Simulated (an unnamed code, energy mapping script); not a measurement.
# MnS2 monolayer: energy mapping under PBE+U with a computed U, part 3 of 3

Aim: the exchange couplings of MnS2 monolayer from the energies of a few collinear orders, and the ordering temperature that they give.

PBE with U on Mn d by linear response, ortho-atomic projectors; plane waves, U on orthogonalised atomic orbitals unless named otherwise, collinear spin, no spin–orbit coupling.

So far. Step 9 (Order 6: uncompensated ++−, cell C of 9 atoms): The run ends ferrimagnetic, 60.13 meV a magnetic atom above the parallel order of its cell (energies taken at zero occupation width, not the printed F). Step 10 (Run 7 (parallel; cell D, 12 atoms)): The run ends ferromagnetic. For each magnetic atom its energy differs from the parallel run of the first cell by -1.31 meV, an error that one common reference would have brought in.

## Step 11: Run 8 (compensated ++−−; cell D, 12 atoms)

Level of this step: PBE with U = 5.11 eV on Mn d, ortho-atomic projectors (unnamed code).

This order reverses 2 of the 6 neighbours at 3.36 Å, 4 of the 6 neighbours at 5.82 Å and 4 of the 6 neighbours at 6.72 Å, counted for an average magnetic atom.

input.yaml

```yaml
crystal:
  lattice:
    - [3.362157862, 0.0, 0.0]
    - [-6.724315724, 11.64685648, 0.0]
    - [0.0, 0.0, 17.614128]
  atoms:
    - { symbol: Mn, position: [0.0, 0.0, 0.5], spin: 4.5 }
    - { symbol: Mn, position: [0.0, 0.25, 0.5], spin: 4.5 }
    - { symbol: Mn, position: [0.0, 0.5, 0.5], spin: -4.5 }
    - { symbol: Mn, position: [0.0, 0.75, 0.5], spin: -4.5 }
    - { symbol: S, position: [0.333333333, 0.166666667, 0.574205] }
    - { symbol: S, position: [0.333333333, 0.416666667, 0.574205] }
    - { symbol: S, position: [0.333333333, 0.666666667, 0.574205] }
    - { symbol: S, position: [0.333333333, 0.916666667, 0.574205] }
    - { symbol: S, position: [0.666666667, 0.083333333, 0.425795] }
    - { symbol: S, position: [0.666666667, 0.333333333, 0.425795] }
    - { symbol: S, position: [0.666666667, 0.583333333, 0.425795] }
    - { symbol: S, position: [0.666666667, 0.833333333, 0.425795] }
magnetization:
  spin_polarized: true
kpoints:
  mp_grid: { grid: [10, 5, 1] }
hamiltonian:
  xc: pbe
  hubbard:
    sites:
      - { species: Mn, l: d, u_eff: 5.11 }
      - { site: 0, l: d, u_eff: 5.11, starting_ns: [{ spin: up, occupation_matrix: mn1_major }, { spin: down, occupation_matrix: mn1_minor }] }
      - { site: 1, l: d, u_eff: 5.11, starting_ns: [{ spin: up, occupation_matrix: mn1_major }, { spin: down, occupation_matrix: mn1_minor }] }
      - { site: 2, l: d, u_eff: 5.11, starting_ns: [{ spin: up, occupation_matrix: mn1_minor }, { spin: down, occupation_matrix: mn1_major }] }
      - { site: 3, l: d, u_eff: 5.11, starting_ns: [{ spin: up, occupation_matrix: mn1_minor }, { spin: down, occupation_matrix: mn1_major }] }
    projectors: ortho-atomic
    occupation_matrices:
      mn1_major:
        matrix:
          - [0.992, 0.0, 0.0, 0.0, 0.0]
          - [0.0, 0.874, 0.0, 0.0, -0.082]
          - [0.0, 0.0, 0.874, -0.082, 0.0]
          - [0.0, 0.0, -0.082, 0.937, 0.0]
          - [0.0, -0.082, 0.0, 0.0, 0.937]
      mn1_minor:
        matrix:
          - [0.054, 0.0, 0.0, 0.0, 0.0]
          - [0.0, 0.232, 0.0, 0.0, 0.124]
          - [0.0, 0.0, 0.232, 0.124, 0.0]
          - [0.0, 0.0, 0.124, 0.148, 0.0]
          - [0.0, 0.124, 0.0, 0.0, 0.148]
scf:
  occupations: { method: fermi_dirac, width: 0.05 }
output:
  eigenvalues: true
```

The run is started by

```bash
$ dft run input.yaml --threads 4 --pin off --max-ram 8192MiB --backend cpu --events-out ev --progress --plain --runs-dir out
```

Numbers of over 12 decimals in the logs are rounded to 6 here.

Log:

```text
[...]
Crystal: 12 atoms, lattice volume = 689.744 Å³
Basis set: ecut = 420 eV, 13507 PW (Γ)
Bands: 76, of which v1, the nominal top of the filled ones, is band 54 counted from 1 (53 counted from 0)
Symmetry: 4 space group operations
[...]
k-points: 18 of 50
[...]
Starting moments: Σ|m| = 18 μB on 4 of 12 sites
[...]
k-point 1 ↑: bands = [... 50 lower, -2.1852, -2.1384, -1.6221, -1.4944, -0.8454, -0.5901, -0.1359, -0.0500, ... 18 higher]
  k-point 2 ↑: bands = [... 50 lower, -2.1872, -2.0512, -1.8825, -1.6554, -0.7322, -0.5984, -0.1523, -0.0136, ... 18 higher]
  k-point 17 ↓: bands = [... 50 lower, -3.3218, -3.3218, -3.1392, -3.1392, -0.7869, -0.7869, -0.5229, -0.5229, ... 18 higher]
Occupation matrices written to <dir>
[key lines of the parts left out:]
SCF converged after 14 iterations
Magnetization: 0.0000 μB (54.0000 up, 54.0000 down)
Free energy (F): -22806.853307 eV
Fermi energy:    -1.297771 eV
```

The job ended after 18 s (4 threads of Arm Neoverse V2, shared host; peak memory 2.5 GiB).

The run ends antiferromagnetic, 40.31 meV a magnetic atom above the parallel order of its cell (energies taken at zero occupation width, not the printed F).

## Step 12: Order 9: uncompensated +++−, cell D of 12 atoms

This order reverses 2 of the 6 neighbours at 3.36 Å, 3 of the 6 neighbours at 5.82 Å and 2 of the 6 neighbours at 6.72 Å, counted for an average magnetic atom.

Edit input.yaml of step 11 so:

```diff
@@ -8,3 +8,3 @@
     - { symbol: Mn, position: [0.0, 0.25, 0.5], spin: 4.5 }
-    - { symbol: Mn, position: [0.0, 0.5, 0.5], spin: -4.5 }
+    - { symbol: Mn, position: [0.0, 0.5, 0.5], spin: 4.5 }
     - { symbol: Mn, position: [0.0, 0.75, 0.5], spin: -4.5 }
@@ -29,3 +29,3 @@
       - { site: 1, l: d, u_eff: 5.11, starting_ns: [{ spin: up, occupation_matrix: mn1_major }, { spin: down, occupation_matrix: mn1_minor }] }
-      - { site: 2, l: d, u_eff: 5.11, starting_ns: [{ spin: up, occupation_matrix: mn1_minor }, { spin: down, occupation_matrix: mn1_major }] }
+      - { site: 2, l: d, u_eff: 5.11, starting_ns: [{ spin: up, occupation_matrix: mn1_major }, { spin: down, occupation_matrix: mn1_minor }] }
       - { site: 3, l: d, u_eff: 5.11, starting_ns: [{ spin: up, occupation_matrix: mn1_minor }, { spin: down, occupation_matrix: mn1_major }] }
```

Log:

```text
[...]
Crystal: 12 atoms, lattice volume = 689.744 Å³
Basis set: ecut = 420 eV, 13507 PW (Γ)
Bands: 76, of which v1, the nominal top of the filled ones, is band 54 counted from 1 (53 counted from 0)
Symmetry: 4 space group operations
[...]
k-points: 18 of 50
[...]
Starting moments: Σ|m| = 18 μB on 4 of 12 sites
[...]
k-point 1 ↑: bands = [... 50 lower, -2.6837, -2.5681, -2.4756, -2.1219, -2.0140, -1.5209, -1.4073, -1.1210, ... 18 higher]
  k-point 2 ↑: bands = [... 50 lower, -2.8275, -2.5005, -2.3702, -2.1571, -1.9196, -1.7648, -1.5454, -0.8054, ... 18 higher]
  k-point 17 ↓: bands = [... 50 lower, -3.1732, -0.7951, -0.5944, 0.9628, 1.0054, 1.2425, 1.2580, 1.4042, ... 18 higher]
Occupation matrices written to <dir>
[key lines of the parts left out:]
SCF converged after 19 iterations
Magnetization: 6.0030 μB (57.0015 up, 50.9985 down)
Free energy (F): -22806.837854 eV
Fermi energy:    -1.367164 eV
```

Wall time 39 s (4 threads); peak memory 2.6 GiB; 2.5 min of CPU time.

The run ends ferrimagnetic, 45.23 meV a magnetic atom above the parallel order of its cell (energies taken at zero occupation width, not the printed F).

## Step 13: The fit

Each energy difference is a sum of couplings weighted by the pairs that the order reverses. A few near shells are fitted to the differences by least squares. Energies are those extrapolated to zero occupation width, not the free energies F.

The orders that converged (zero: parallel moments in the same cell):

| order | atoms | energy (meV a magnetic atom) | moments (μB) | moments kept as typed | opposed neighbours at 3.36, 5.82, 6.72 Å |
| --- | --- | --- | --- | --- | --- |
| parallel in cell A | 6 | 0.00 | 3.53 | yes | 0, 0, 0 |
| compensated +− in cell A | 6 | 99.01 | 3.44 | yes | 4, 4, 0 |
| parallel in cell B | 9 | 0.00 | 3.53 | yes | 0, 0, 0 |
| uncompensated ++− in cell B | 9 | 78.79 | 3.40 to 3.47 | yes | 4, 0, 4 |
| parallel in cell C | 9 | 0.00 | 3.53 | yes | 0, 0, 0 |
| uncompensated ++− in cell C | 9 | 60.13 | 3.44 to 3.48 | yes | 2.67, 4, 2.67 |
| parallel in cell D | 12 | 0.00 | 3.53 | yes | 0, 0, 0 |
| compensated ++−− in cell D | 12 | 40.31 | 3.48 | yes | 2, 4, 4 |
| uncompensated +++− in cell D | 12 | 45.23 | 3.43 to 3.53 | yes | 2, 3, 2 |

Couplings from the energies, with E = −Σ J e·e over ordered pairs:

| pair | distance (Å) | neighbours | J (meV) |
| --- | --- | --- | --- |
| Mn–Mn | 3.36 | 6 | 11.4 |
| Mn–Mn | 5.82 | 6 | 0.937 |
| Mn–Mn | 6.72 | 6 | -1.60 |

Adding the shell at 8.90 Å gives 11, 0.95, -1.6 and -0.029 meV and a mean-field temperature of 501 K.

Limits of this fit: couplings between layers, chains or clusters are absent from the fit or under 2 % of the largest, so temperatures below mark short-range order; some orders are gapless and others have a gap.

In mean field these couplings order at 501 K.

## Step 14: Ordering temperature by Monte Carlo

Mean field ignores fluctuations and overstates the ordering temperature, so the model is also sampled. The heat capacity peaks where order sets in.

Classical unit spins with these couplings on 30×30×1 copies of a cell that holds the lowest order (900 spins), heat-bath sweeps, cooled from random directions, 1004 sweeps to settle and 3014 measured at each temperature, averaged over 4 runs.

| T (K) | heat capacity (k_B a spin) |
| --- | --- |
| 60.1 | 1.04 |
| 103 | 1.11 |
| 167 | 1.21 |
| 209 | 1.33 |
| 252 | 1.67 |
| 316 | 1.38 |
| 359 | 1.08 |
| 401 | 0.84 |
| 444 | 0.65 |
| 508 | 0.49 |
| 551 | 0.39 |

The smoothed heat capacity has a broad peak at 258 K. An isotropic layer has no long-range order above 0 K, so no order parameter is shown.

## Step 15: Comparison

The first set of orders, under PBE+U (4 eV), took 12 min of CPU time summed over its finished orders (seed run apart), these 12 min, beside 4.3 min for the response run.

| quantity | this set | first set |
| --- | --- | --- |
| J at 3.36 Å, meV | 11.4 | 9.40 |
| J at 5.82 Å, meV | 0.937 | 0.774 |
| J at 6.72 Å, meV | -1.60 | -1.76 |
| ordering temperature, mean field, K | 501 | 390 |
| heat-capacity peak, Monte Carlo, K | 258 | 191 |

The coupling that led in the first set goes from 9.40 to 11.4 meV.

## Step 16: What came out

```
lowest order tried                    : parallel
largest fitted value, Mn–Mn at 3.36 Å : 11.4 meV
ordering temperature, mean field      : 501 K
heat-capacity peak, Monte Carlo       : 258 K
```

Of the orders tried, MnS2 monolayer prefers parallel moments under PBE+U (5.11 eV, computed). The coupling at 3.36 Å is 1.2 times that of the first set, at 1.4 times the CPU time. The largest fitted coupling is the Mn–Mn pair at 3.36 Å, ferromagnetic at 11 meV, across a ligand at about 92°. With 5 differences for 3 couplings the fit misses by 0.21 meV at most, a small part of the spread. In the fitted orders moments change by up to 3.8 % against the parallel run of the same cell, so their size stays put. The fit is in doubt: some orders are gapless and others have a gap. The couplings are then rough, the small ones most of all. The fitted couplings above 2 % of the largest link the moments within layers only, where isotropic couplings give no order above 0 K. The peak at 258 K marks where short-range order sets in on this finite lattice; real ordering needs anisotropy.

[Logs and program files are shortened in this print: banners, set-up blocks, solver, clock and traceback lines can be left out without a mark of their own.]

[Logs are printed without paths, hosts, clocks, repeated set-up lines and the standing remarks that a program may print on its own settings, such as how far it seeks lower states.]

[Hosts, paths, dates, database ids (printed as entryN), source tags and the programs' standing remarks are cut or masked in the printed files.]

[Where a cell is said to come from a database of computed structures, the database is the Materials Project.]
